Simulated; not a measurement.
# The interstitial F_i (void) in GaN (F-43m) at charge 0

One charge state (0) of a interstitial in GaN (F-43m), run in a cell of 54 host atoms with 1 F put in.

Method: plane-wave PAW DFT, r2SCAN; relaxation and single points of a defect supercell.

### 1. The structure

The cell holds 55 atoms: 27 Ga, 27 N and 1 F. Its edges and angles: a = 9.542 Å, b = 9.542 Å, c = 9.542 Å, α = 60.0°, β = 60.0°, γ = 60.0°. It derives from GaN (space group F-43m). Nearest the centre at fractional (0.250, 0.250, 0.917): F55 at 0.00 Å, Ga25 at 1.95 Å, Ga7 at 1.95 Å, Ga19 at 1.95 Å, Ga29 at 1.95 Å, N8 at 2.25 Å, N20 at 2.25 Å, N2 at 2.25 Å.

As a file:

```xyz
55
Lattice="0.0000 6.7473 6.7473 6.7473 0.0000 6.7473 6.7473 6.7473 0.0000" Properties=species:S:1:pos:R:3 pbc="T T T"
Ga    0.0000    0.0000    0.0000
N     1.1245    1.1245    1.1245
Ga    2.2491    2.2491    0.0000
N     3.3736    3.3736    1.1245
Ga    4.4982    4.4982    0.0000
N     5.6227    5.6227    1.1245
Ga    2.2491    0.0000    2.2491
N     3.3736    1.1245    3.3736
Ga    4.4982    2.2491    2.2491
N     5.6227    3.3736    3.3736
Ga    6.7473    4.4982    2.2491
N     7.8718    5.6227    3.3736
Ga    4.4982    0.0000    4.4982
N     5.6227    1.1245    5.6227
Ga    6.7473    2.2491    4.4982
N     7.8718    3.3736    5.6227
Ga    8.9964    4.4982    4.4982
N    10.1209    5.6227    5.6227
Ga    0.0000    2.2491    2.2491
N     1.1245    3.3736    3.3736
Ga    2.2491    4.4982    2.2491
N     3.3736    5.6227    3.3736
Ga    4.4982    6.7473    2.2491
N     5.6227    7.8718    3.3736
Ga    2.2491    2.2491    4.4982
N     3.3736    3.3736    5.6227
Ga    4.4982    4.4982    4.4982
N     5.6227    5.6227    5.6227
Ga    6.7473    6.7473    4.4982
N     7.8718    7.8718    5.6227
Ga    4.4982    2.2491    6.7473
N     5.6227    3.3736    7.8718
Ga    6.7473    4.4982    6.7473
N     7.8718    5.6227    7.8718
Ga    8.9964    6.7473    6.7473
N    10.1209    7.8718    7.8718
Ga    0.0000    4.4982    4.4982
N     1.1245    5.6227    5.6227
Ga    2.2491    6.7473    4.4982
N     3.3736    7.8718    5.6227
Ga    4.4982    8.9964    4.4982
N     5.6227   10.1209    5.6227
Ga    2.2491    4.4982    6.7473
N     3.3736    5.6227    7.8718
Ga    4.4982    6.7473    6.7473
N     5.6227    7.8718    7.8718
Ga    6.7473    8.9964    6.7473
N     7.8718   10.1209    7.8718
Ga    4.4982    4.4982    8.9964
N     5.6227    5.6227   10.1209
Ga    6.7473    6.7473    8.9964
N     7.8718    7.8718   10.1209
Ga    8.9964    8.9964    8.9964
N    10.1209   10.1209   10.1209
F     7.8718    7.8718    3.3736
```

Known beforehand: the electronic dielectric constant, 6.00, and the static one, 10.56, computed on the host (DFPT, PBEsol, on the r2SCAN cell), and a cell off the functional's own equilibrium shifts the ionic part.

The cell's shortest repeat is 9.5 Å.

Spin is on, and the cell's moment is fixed at 1 μB.

### 2. Geometry, r2SCAN

Each atom starts 0.05 Å or so off its site in a random direction: a symmetric start keeps its symmetry, and would miss off-centre moves and Jahn–Teller distortions. Forces are taken on a 2×2×2 shifted mesh. The electron count is odd, so at least one spin is unpaired; this run locks the moment at 1 μB.

File q0_M1.relax/input.yaml:

```yaml
crystal:
  lattice:
    - [0.0, 6.74729083, 6.74729083]
    - [6.74729083, 0.0, 6.74729083]
    - [6.74729083, 6.74729083, 0.0]
  atoms:
    - { symbol: Ga, position: [0.0, 0.0, 0.0] }
    - { symbol: "N", position: [0.08333333, 0.08333333, 0.08333333] }
    - { symbol: Ga, position: [0.0, 0.0, 0.33333333] }
    - { symbol: "N", position: [0.08333333, 0.08333333, 0.41666667] }
    - { symbol: Ga, position: [0.0, 0.0, 0.66666667] }
    - { symbol: "N", position: [0.08333333, 0.08333333, 0.75] }
    - { symbol: Ga, position: [0.0, 0.33333333, 0.0] }
    - { symbol: "N", position: [0.08333333, 0.41666667, 0.08333333] }
    - { symbol: Ga, position: [0.0, 0.33333333, 0.33333333] }
    - { symbol: "N", position: [0.08333333, 0.41666667, 0.41666667] }
    - { symbol: Ga, position: [0.0, 0.33333333, 0.66666667] }
    - { symbol: "N", position: [0.08333333, 0.41666667, 0.75] }
    - { symbol: Ga, position: [0.0, 0.66666667, 0.0] }
    - { symbol: "N", position: [0.08333333, 0.75, 0.08333333] }
    - { symbol: Ga, position: [0.0, 0.66666667, 0.33333333] }
    - { symbol: "N", position: [0.08333333, 0.75, 0.41666667] }
    - { symbol: Ga, position: [0.0, 0.66666667, 0.66666667] }
    - { symbol: "N", position: [0.08333333, 0.75, 0.75] }
    - { symbol: Ga, position: [0.33333333, 0.0, 0.0] }
    - { symbol: "N", position: [0.41666667, 0.08333333, 0.08333333] }
    - { symbol: Ga, position: [0.33333333, 0.0, 0.33333333] }
    - { symbol: "N", position: [0.41666667, 0.08333333, 0.41666667] }
    - { symbol: Ga, position: [0.33333333, 0.0, 0.66666667] }
    - { symbol: "N", position: [0.41666667, 0.08333333, 0.75] }
    - { symbol: Ga, position: [0.33333333, 0.33333333, 0.0] }
    - { symbol: "N", position: [0.41666667, 0.41666667, 0.08333333] }
    - { symbol: Ga, position: [0.33333333, 0.33333333, 0.33333333] }
    - { symbol: "N", position: [0.41666667, 0.41666667, 0.41666667] }
    - { symbol: Ga, position: [0.33333333, 0.33333333, 0.66666667] }
    - { symbol: "N", position: [0.41666667, 0.41666667, 0.75] }
    - { symbol: Ga, position: [0.33333333, 0.66666667, 0.0] }
    - { symbol: "N", position: [0.41666667, 0.75, 0.08333333] }
    - { symbol: Ga, position: [0.33333333, 0.66666667, 0.33333333] }
    - { symbol: "N", position: [0.41666667, 0.75, 0.41666667] }
    - { symbol: Ga, position: [0.33333333, 0.66666667, 0.66666667] }
    - { symbol: "N", position: [0.41666667, 0.75, 0.75] }
    - { symbol: Ga, position: [0.66666667, 0.0, 0.0] }
    - { symbol: "N", position: [0.75, 0.08333333, 0.08333333] }
    - { symbol: Ga, position: [0.66666667, 0.0, 0.33333333] }
    - { symbol: "N", position: [0.75, 0.08333333, 0.41666667] }
    - { symbol: Ga, position: [0.66666667, 0.0, 0.66666667] }
    - { symbol: "N", position: [0.75, 0.08333333, 0.75] }
    - { symbol: Ga, position: [0.66666667, 0.33333333, 0.0] }
    - { symbol: "N", position: [0.75, 0.41666667, 0.08333333] }
    - { symbol: Ga, position: [0.66666667, 0.33333333, 0.33333333] }
    - { symbol: "N", position: [0.75, 0.41666667, 0.41666667] }
    - { symbol: Ga, position: [0.66666667, 0.33333333, 0.66666667] }
    - { symbol: "N", position: [0.75, 0.41666667, 0.75] }
    - { symbol: Ga, position: [0.66666667, 0.66666667, 0.0] }
    - { symbol: "N", position: [0.75, 0.75, 0.08333333] }
    - { symbol: Ga, position: [0.66666667, 0.66666667, 0.33333333] }
    - { symbol: "N", position: [0.75, 0.75, 0.41666667] }
    - { symbol: Ga, position: [0.66666667, 0.66666667, 0.66666667] }
    - { symbol: "N", position: [0.75, 0.75, 0.75] }
    - { symbol: F, position: [0.25, 0.25, 0.916667] }
  host:
    repeats: [3, 3, 3]
    atoms:
      - { symbol: Ga, position: [0.0, 0.0, 0.0] }
      - { symbol: "N", position: [0.25, 0.25, 0.25] }
basis:
  ecutwfc: 500
  xc_grid: 2
hamiltonian:
  xc: r2scan
  pseudopotentials: { kind: paw, paw: { folder: soft_1 } }
kpoints:
  mp_grid: { grid: [2, 2, 2], shift: [0.5, 0.5, 0.5] }
magnetization:
  spin_polarized: true
  initial_magnetization: 1
  spin_locking: { lock_magnetization: hard }
scf:
  occupations: { method: fixed }
  max_iter: 80
output:
  forces: true
  charged_corrections:
    epsilon: 6.0
    static_epsilon: 10.56
    defect_position: [0.25, 0.25, 0.916667]
relax:
  f_tol: 0.02
  max_steps: 80
  random_displacement: { amplitude: 0.05, seed: 8334 }
checkpoint:
  write: "../q0_M1.relax.run"
  compress: false
  write_wavefunctions: true
  write_every: 100000
```

Launch:

```sh
$ dft run input.yaml --threads 4 --pin off --max-ram 7536MiB --backend cpu --events-out ev --progress --plain --runs-dir out
```

Numbers of over 12 decimals in the logs are rounded to 6 here.

The program printed:

```text
[... repeated set-up lines and file paths are left out, and long positions are rounded to six places ...]
Warning: This run holds its total moment fixed (magnetization.spin_locking.lock_magnetization: hard) and mixes its density by anderson or broyden (scf.mixing.algorithm, typed or taken by auto). [...]
Engine: dft, aarch64-unknown-linux-gnu
Pseudopotentials: kind: paw
Pseudopotential: Ga, paw, valence charge 13, recommended cutoff 500 eV (meta_gga), soft_1/Ga.paw
Pseudopotential: N, paw, valence charge 5, recommended cutoff 500 eV (meta_gga), soft_1/N.paw
Pseudopotential: F, paw, valence charge 7, recommended cutoff 500 eV (meta_gga), soft_1/F.paw
Functional definition: r2SCAN
  parameter k0 = 0.174
  parameter k1 = 0.065
  parameter a1 = 4.9479
  exchange = r2scan_x(k0 = k0, k1 = k1, a1 = a1)
  correlation = r2scan_c
Crystal: 55 atoms, lattice volume = 614.353 Å³
Basis set: ecut = 500 eV, 15593 PW (Γ), exchange–correlation on 144×144×144 points (8 copies of the dense FFT grid, shifted against one another)
Bands: 302, of which v1, the nominal top of the filled ones, is band 247 counted from 1 (246 counted from 0)
Symmetry: 1 space group operations
k-points: 4 of 8 (time reversal used)
Non-local potential: Ga, projectors of the file, l = 0: 2, l = 1: 2, l = 2: 3, l = 3: 1
Non-local potential: N, projectors of the file, l = 0: 2, l = 1: 2, l = 2: 1
Non-local potential: F, projectors of the file, l = 0: 2, l = 1: 2, l = 2: 1
PAW form: soft (Blöchl's): semilocal exchange-correlation on the pseudo side does not see the compensation charge
PAW frozen core: Ga, regenerated for the run's functional (the file was generated under x = pbe(κ = 0.804, μ = 0.219515), c = pbe(β = 0.066725))
PAW frozen core: N, regenerated for the run's functional (the file was generated under x = pbe(κ = 0.804, μ = 0.219515), c = pbe(β = 0.066725))
PAW frozen core: F, regenerated for the run's functional (the file was generated under x = pbe(κ = 0.804, μ = 0.219515), c = pbe(β = 0.066725))
PAW one-centre angular grid: Ga, 590 points (default); XC on 160 Gauss nodes
PAW one-centre angular grid: N, 302 points (default); XC on 160 Gauss nodes
PAW one-centre angular grid: F, 302 points (default); XC on 160 Gauss nodes
Initial density: superposition of atomic densities (chi_scale 0.1, normalization cell, long waves kept (reshape's long-wave potential 0.70 eV rms))
Starting moments: Σ|m| = 1 μB on 55 of 55 sites
Initial wavefunctions: pseudopotential atomic-orbital guess
Functional: x = r2scan, c = r2scan; τ floored in thin density (d = 2e-4 eV/Å³)
SCF iter   1: F=—  HF=-113598.645726 eV  |F-HF|=—  |Δ(HF+E_count)|=         —  Δρ=1.03e-1 (↑9.65e-2 ↓1.03e-1)  dr2=3.57e2  dr2_τ=3.44e0  dr2_m=9.22e-2  M=1.000 μB ∫|m|=1.001 μB  β_m=1.20  ethr=3.10e-3  ⟨swp⟩=4.5  Hψ=6500  notcnv=0  defer=416
preconditioner: auto → Resta (q_TF=auto, 2.630 Å⁻¹)  ε∞=4.5  [insulator: Δε(μ)=0.070 eV  Ē_g=17.886 eV  n_scr=168 (ndim 8)  ℏωp=33.3 eV  f_vac=0.000  ε∞_Penn≈4.5]
spin=Collinear: Resta preconditioning applied to the charge; magnetization (m = ρ↑ − ρ↓) channel mixes plain (no charge-response kernel on spin).
SCF iter   2: F=—  HF=-113569.723798 eV  |F-HF|=—  |Δ(HF+E_count)|=    2.89e1  Δρ=4.76e-2 (↑4.56e-2 ↓4.76e-2)  dr2=3.20e1  dr2_τ=1.14e0  dr2_m=1.28e-1  M=1.000 μB ∫|m|=1.026 μB  β_m=1.20  ethr=3.10e-3  ⟨swp⟩=4.0  Hψ=7330  notcnv=0  defer=422  κ⁻¹=1.0e0(r=1)
SCF iter   3: F=—  HF=-113566.531591 eV  |F-HF|=—  |Δ(HF+E_count)|=    3.19e0  Δρ=3.09e-2 (↑3.09e-2 ↓3.03e-2)  dr2=1.39e1  dr2_τ=8.30e-2  dr2_m=4.49e-3  M=1.000 μB ∫|m|=1.166 μB  β_m=1.20  ethr=3.10e-3  ⟨swp⟩=2.0  Hψ=4633  notcnv=0  defer=423  κ⁻¹=1.3e-2(r=2)
SCF iter   4: F=—  HF=-113565.616598 eV  |F-HF|=—  |Δ(HF+E_count)|=   9.15e-1  Δρ=1.33e-2 (↑1.25e-2 ↓1.33e-2)  dr2=2.70e0  dr2_τ=2.41e-2  dr2_m=2.09e-2  M=1.000 μB ∫|m|=1.287 μB  β_m=1.20  ethr=2.82e-3  ⟨swp⟩=2.5  Hψ=4649  notcnv=0  defer=415  κ⁻¹=2.0e-3(r=3)
SCF iter   5: F=—  HF=-113565.449920 eV  |F-HF|=—  |Δ(HF+E_count)|=   1.67e-1  Δρ=7.70e-3 (↑7.70e-3 ↓6.93e-3)  dr2=8.23e-1  dr2_τ=1.23e-2  dr2_m=1.15e-2  M=1.000 μB ∫|m|=1.216 μB  β_m=1.20  ethr=5.47e-4  ⟨swp⟩=2.0  Hψ=3645  notcnv=0  defer=427  κ⁻¹=7.9e-4(r=4)
SCF iter   6: F=—  HF=-113565.455205 eV  |F-HF|=—  |Δ(HF+E_count)|=   5.29e-3  Δρ=3.94e-3 (↑2.72e-3 ↓3.94e-3)  dr2=2.33e-1  dr2_τ=2.47e-3  dr2_m=7.28e-3  M=1.000 μB ∫|m|=1.204 μB  β_m=1.20  ethr=1.67e-4  ⟨swp⟩=2.0  Hψ=3996  notcnv=0  defer=428  κ⁻¹=1.8e-4(r=5)
SCF iter   7: F=—  HF=-113565.459770 eV  |F-HF|=—  |Δ(HF+E_count)|=   4.56e-3  Δρ=1.82e-3 (↑1.82e-3 ↓1.73e-3)  dr2=5.87e-2  dr2_τ=7.36e-4  dr2_m=4.32e-4  M=1.000 μB ∫|m|=1.215 μB  β_m=1.20  ethr=4.73e-5  ⟨swp⟩=2.0  Hψ=3690  notcnv=0  defer=428  κ⁻¹=1.1e-4(r=6)
SCF iter   8: F=—  HF=-113565.477383 eV  |F-HF|=—  |Δ(HF+E_count)|=   1.76e-2  Δρ=1.22e-3 (↑1.22e-3 ↓1.20e-3)  dr2=1.73e-2  dr2_τ=1.46e-4  dr2_m=5.32e-4  M=1.000 μB ∫|m|=1.220 μB  β_m=1.20  ethr=1.19e-5  ⟨swp⟩=3.0  Hψ=3999  notcnv=0  defer=428  κ⁻¹=1.2e-5(r=7)
SCF iter   9: F=—  HF=-113565.485045 eV  |F-HF|=—  |Δ(HF+E_count)|=   7.66e-3  Δρ=8.24e-4 (↑7.54e-4 ↓8.24e-4)  dr2=7.48e-3  dr2_τ=5.97e-5  dr2_m=1.45e-4  M=1.000 μB ∫|m|=1.215 μB  β_m=1.20  ethr=3.51e-6  ⟨swp⟩=2.0  Hψ=3999  notcnv=0  defer=428  κ⁻¹=5.1e-6(r=8)
[...]
relax step   2: F+E_penalty+E_count = -113567.05839197 eV  Δ(F+E_penalty+E_count) = -1.571e0 eV  max|allowed force component| = 1.128e0 eV/Å  Δτ_max = 0.1035 Å  (9 SCF iters, dr2 threshold 1.00e-4 eV, accepted)
relax step   3: F+E_penalty+E_count = -113567.45956822 eV  Δ(F+E_penalty+E_count) = -4.012e-1 eV  max|allowed force component| = 9.830e-2 eV/Å  Δτ_max = 0.0507 Å  (8 SCF iters, dr2 threshold 7.95e-5 eV, accepted)
relax step   4: F+E_penalty+E_count = -113567.46116666 eV  Δ(F+E_penalty+E_count) = -1.598e-3 eV  max|allowed force component| = 8.955e-2 eV/Å  Δτ_max = 0.0162 Å  (10 SCF iters, dr2 threshold 6.04e-7 eV, accepted)
relax step   5: F+E_penalty+E_count = -113567.46318155 eV  Δ(F+E_penalty+E_count) = -2.015e-3 eV  max|allowed force component| = 2.819e-2 eV/Å  Δτ_max = 0.0092 Å  (9 SCF iters, dr2 threshold 5.01e-7 eV, accepted)
relax step   6: F+E_penalty+E_count = -113567.46330073 eV  Δ(F+E_penalty+E_count) = -1.192e-4 eV  max|allowed force component| = 5.613e-3 eV/Å  Δτ_max = 0.0033 Å  (8 SCF iters, accepted)
[...]
relax step   7: F+E_penalty+E_count = -113567.46332269 eV  Δ(F+E_penalty+E_count) = -2.195e-5 eV  max|allowed force component| = 1.946e-3 eV/Å  Δτ_max = 0.0005 Å  (6 SCF iters, accepted)
NSCF: frozen V_eff on 4 k-points
the band table was solved once a step of the walk had ended and its energy, with any forces and stress, was formed, with the checks that follow a solve (9397 applications of the Hamiltonian). They found nothing against the state; [...]
iter 1 solved again at ethr=9.91e-12 eV; its pass at ethr=3.10e-3 eV (dr2=4.89e-8 eV) is discarded
SCF iter   1: F=—  HF=-113567.463323 eV  |F-HF|=—  |Δ(HF+E_count)|=         —  Δρ=1.42e-6 (↑1.39e-6 ↓1.42e-6)  dr2=4.88e-8  dr2_τ=2.23e-10  dr2_m=1.93e-10  M=1.000 μB ∫|m|=1.232 μB  β_m=1.20  ethr=9.91e-12  ⟨swp⟩=1.0  Hψ=6728  notcnv=0
SCF iter   2: F=-113567.463323 eV  HF=-113567.463323 eV  |F-HF|=2.68e-9  |Δ(HF+E_count)|=   2.97e-9  Δρ=1.09e-6 (↑1.09e-6 ↓1.08e-6)  dr2=3.02e-8  dr2_τ=1.11e-10  dr2_m=2.05e-11  M=1.000 μB ∫|m|=1.232 μB  ethr=9.91e-12  ⟨swp⟩=2.0  Hψ=4420  notcnv=0
SCF 8 converged in 2 iterations: F = -113567.463323 eV  dr2 = 3.02e-8
NSCF: frozen V_eff on 4 k-points
the band table was solved once a step of the walk had ended and its energy, with any forces and stress, was formed, with the checks that follow a solve (7174 applications of the Hamiltonian). They found nothing against the state; [...]
SCF converged after 2 iterations
Stability not checked: this state was not tested for a lower state beside it, because the mixer in use, unlike msr1, does not test its closes by its own steps (another_mixer; see scf.mixing.algorithm and scf.lower_state_search)
Magnetization: 1.0000 μB (247.0000 up, 246.0000 down)
Absolute magnetization: 1.2323 μB (∫|ρ↑−ρ↓|, with the PAW one-centre terms)
Spin contamination: 0.0013 ħ² per cell (⟨S²⟩ above its minimum at these occupations)
Per-site moments (μB) at R_I (Å): [(0.00150002, 0.782034), (0.052118, 0.782034), (0.00209547, 0.784174), [... 52 left out ...]
Free energy (F): -113567.463323 eV
Harris-Foulkes:  -113567.463323 eV  (|F-HF|=2.68e-9)
Internal energy: -113567.463323 eV  (E = F + TS)
E sigma→0 (E₀):  -113567.463323 eV
Fermi energy:    9.571330 (↑ 9.485269, ↓ 9.571330) eV
--- Per-component energies (eV) ---
  E_band       = -367.478680
  E_kinetic    = 6705.235012
  E_local      = -38622.939615  (includes V_loc(G=0)·N_el)
  E_nonlocal   = -1339.149825
  E_hartree    = 24431.695358
  E_xc         = -3206.895628
  E_vxc        = -3895.530607  (∫ρ·V_xc dr)
  E_paw        = -58031.358738  (= ΣΔE_a)
  E_vpaw       = -12292.349435  (= ΣTr[D̂ρ^β])
  E_aug_tail   = 0.000761  (compensation charges beyond the density's cutoff)
  E_vtau       = 213.864270  (kinetic-family band-sum trace: ∫τ·v_τ [+ j·A + Jᵃ·Aᵃ] dr)
  E_ewald      = -43485.588242
  E_core_change = -18.462405  (= ΣΔE_core)
  E_smearing   = -0.000000  (= −TS)
  E_closure    = -0.000000  (closes the sum)
  Σ components = -113567.463323   (vs F -113567.463323, Δ=0.00e0)
--- Forces (eV/Å), atoms counted from 1 ---
  atom   1  Ga     0.00104825     0.00023094     0.00054253
  atom   2  N     -0.00014311    -0.00023946    -0.00149577
  [... 4 atoms left out ...]
  atom   7  Ga     0.00136650    -0.00007054    -0.00015959
  atom   8  N      0.00145110    -0.00058708    -0.00084590
  [... 3 atoms left out ...]
  atom  12  N      0.00001999    -0.00106670    -0.00029972
  [... 6 atoms left out ...]
  atom  19  Ga     0.00046247     0.00030196     0.00027581
  atom  20  N     -0.00068441     0.00077193    -0.00052073
  [... 4 atoms left out ...]
  atom  25  Ga     0.00142893     0.00132432     0.00190196
  [... 3 atoms left out ...]
  atom  29  Ga     0.00031245     0.00016642     0.00088239
  atom  30  N     -0.00018107    -0.00080300     0.00103985
  [... 24 atoms left out ...]
  atom  55  F      0.00017102     0.00064130     0.00002768
  max |Σ_I F_I| component: 6.18e-3 eV/Å
--- Band table (eV; the first three rows and the last of 8) ---
  k-point 0 ↑: bands = ["-16.4487", "-7.1665", "-6.7121", "-6.5328", [... 294 left out ...] "19.2420", "20.1365", "20.2911", "20.2979"]
  k-point 1 ↑: bands = ["-16.4487", "-7.0005", "-6.8344", "-6.6970", [... 294 left out ...] "19.2234", "19.4002", "19.8155", "19.8221"]
  [... further k-points left out ...]
--- Relaxed structure (7 steps of the walk, 7 accepted, 0 SCFs on fresh bases) ---
  F+E_penalty+E_count = -113567.46332269 eV   max|allowed force component| = 1.946e-3 eV/Å
  atoms:
    - { symbol: Ga, position: [-0.000217, -0.002158, 0.000533] }
    - { symbol: N, position: [0.076387, 0.074160, 0.090750] }
    [... 4 atoms left out ...]
    - { symbol: Ga, position: [-0.000382, 0.333034, 0.000105] }
    - { symbol: N, position: [0.076108, 0.423359, 0.090415] }
    [... 3 atoms left out ...]
    - { symbol: N, position: [0.076283, 0.423522, 0.741653] }
    [... 6 atoms left out ...]
    - { symbol: Ga, position: [0.334994, -0.002467, 5.223921675234777e-5] }
    - { symbol: N, position: [0.425339, 0.074001, 0.090401] }
    [... 4 atoms left out ...]
    - { symbol: Ga, position: [0.334589, 0.332847, -0.000752] }
    [... 3 atoms left out ...]
    - { symbol: Ga, position: [0.335156, 0.333141, 0.664726] }
    - { symbol: N, position: [0.425416, 0.423414, 0.741270] }
    [... 24 atoms left out ...]
    - { symbol: F, position: [0.250811, 0.248771, 0.915814] }
```

It took 15 min on 4 threads of Arm Neoverse V2, shared host; peak memory 6.2 GiB.

Step by step:

| step | energy less that of the first step (eV) | largest force component (eV/Å) |
| --- | --- | --- |
| 1 | 0.0000 | 3.4800 |
| 2 | -1.5708 | 1.1276 |
| 3 | -1.9720 | 0.0983 |
| 4 | -1.9736 | 0.0896 |
| 5 | -1.9756 | 0.0282 |
| 6 | -1.9757 | 0.0056 |
| 7 | -1.9757 | 0.0019 |

The atoms that moved most (Å, from the sites as typed, ahead of the random displacement, the mean shift of all atoms taken out):

| atom | dx | dy | dz | length |
| --- | --- | --- | --- | --- |
| N2 | -0.001 | 0.001 | -0.109 | 0.109 |
| N24 | -0.107 | 0.002 | -0.002 | 0.107 |
| N12 | 0.001 | -0.106 | -0.001 | 0.106 |
| N30 | -0.002 | -0.002 | 0.105 | 0.105 |
| N8 | 0.104 | -0.003 | -0.003 | 0.104 |
| N20 | -0.004 | 0.104 | -0.004 | 0.104 |
| Ga35 | 0.003 | -0.002 | 0.019 | 0.020 |
| Ga47 | -0.001 | 0.002 | 0.019 | 0.020 |

The largest force component ends at 0.0019 eV/Å, within the tolerance of 0.02 eV/Å. The energy fell by 1.98 eV, counted from the randomly displaced start.

Neighbours of F55 at the end:

| atom | distance (Å) |
| --- | --- |
| Ga29 | 1.956 |
| Ga7 | 1.957 |
| Ga19 | 1.957 |
| Ga25 | 1.958 |
| N12 | 2.353 |
| N24 | 2.354 |
| N2 | 2.355 |
| N20 | 2.356 |
| N8 | 2.356 |
| N30 | 2.356 |

[end of part 1 of 2]

[Logs are printed without paths, hosts, clocks, repeated set-up lines and the standing remarks that a program may print on its own settings, such as how far it seeks lower states.]

[Hosts, paths, dates, database ids (printed as entryN), source tags and the programs' standing remarks are cut or masked in the printed files.]

[A defect's name tells the site on which it was built; relaxed atoms can leave that site.]

[For some hosts the program warned that the k-mesh of the response run may be too coarse for force constants and the static dielectric constant; such warnings are not shown here.]
